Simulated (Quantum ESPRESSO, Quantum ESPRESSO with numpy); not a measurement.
# KF (Carobbiite): Seebeck coefficient, 300 K against p-type doping, fitted and tested on a withheld row

System: KF (Carobbiite), 1 K and 1 F in the cell, space group Fm-3m. Cell as run: a = 3.779, b = 3.779, c = 3.779 Å, angles 60.0, 60.0, 60.0°, 2 atoms. From the study “Band extrema and thermoelectric coefficients of KF (Carobbiite)”.

Method: DFT PBEsol, scalar-relativistic, plane waves, PseudoDojo norm-conserving pseudopotentials (Quantum ESPRESSO 7.5). Settings shared by all rows: cutoff 84 Ry. Semilocal functionals usually give gaps that are too small, and light masses that are too light along with them. Without spin–orbit coupling the valence top is threefold; the coupling would split off one band and change the heavy-hole masses.

Mean of the diagonal.

The table, with one value held back:

| p-type doping (cm⁻³) | Seebeck coefficient, 300 K (μV/K) |
| --- | --- |
| 1.000e17 | 1095.8 |
| 1.000e18 | 897.4 |
| 3.000e18 | 802.7 |
| 1.000e19 | 699.0 |
| 3.000e19 | ? |
| 1.000e20 | 501.1 |
| 3.000e20 | 407.4 |
| 1.000e21 | 307.0 |

Choose a law, fit it, and give the withheld Seebeck coefficient, 300 K (p-type doping = 3.000e19 cm⁻³).

**Law.** For a non-degenerate semiconductor the Seebeck coefficient moves by (k/e) ln 10 = 198 μV/K for each decade of carriers, a straight line in log10 n. Only rows with |S| over 200 μV/K (a picked bound, near the onset of degeneracy) and past any maximum of |S| are used. In symbols, S = c0 + c1 log10 n, with Seebeck coefficient, 300 K in μV/K.

**Fit.** Least squares on 7 rows: the means are 19.1363 for log10 n and 672.914 for the value; the sums about the means are Sxx = 12.325 and Sxy = -2433.94. So c1 = Sxy/Sxx = -197.479 and c0 = 672.914 − c1 × 19.1363 = 4451.94.

| p-type doping (cm⁻³) | log10 n | computed | fit | computed − fit |
| --- | --- | --- | --- | --- |
| 1.000e17 | 17 | 1095.8 | 1094.80 | 1.00 |
| 1.000e18 | 18 | 897.4 | 897.32 | 0.08 |
| 3.000e18 | 18.477 | 802.7 | 803.12 | -0.42 |
| 1.000e19 | 19 | 699.0 | 699.84 | -0.84 |
| 1.000e20 | 20 | 501.1 | 502.36 | -1.26 |
| 3.000e20 | 20.477 | 407.4 | 408.16 | -0.76 |
| 1.000e21 | 21 | 307.0 | 304.88 | 2.12 |

The slope is -197 μV/K a decade, 100 % of the non-degenerate 198.

**Prediction.** At p-type doping = 3.000e19 cm⁻³, log10 n = 19.477, so the law predicts 605.64 μV/K. The computed value is 604.4 μV/K, 1.24 below the prediction (0.2 % of it). The row lies between fitted rows, so this is an interpolation. The miss is about equal to the rms residual of the fit, 1.11.

Measured cost of this study's runs, whether or not they are used above (Quantum ESPRESSO's pw.x, PBEsol, KF, 2 atoms, cutoff 84 Ry), all on 8 MPI ranks of Intel Xeon Platinum 8259CL at 2.50GHz (Skylake/Cascade Lake), shared host:

| run | k-mesh | dense mesh | wall time |
| --- | --- | --- | --- |
| SCF | 6×6×6 | – | 3.2 s |
| SCF | 8×8×8 | – | 5.8 s |
| states at fixed density | 22×22×22 | 22×22×22 | 35 s |
| bands at fixed density | – | – | 31 s |

Each time is that of one step. Some steps read the files of earlier runs, which need not all be listed here.

[Hosts, paths, dates, database ids (printed as entryN), source tags and the programs' standing remarks are cut or masked in the printed files.]
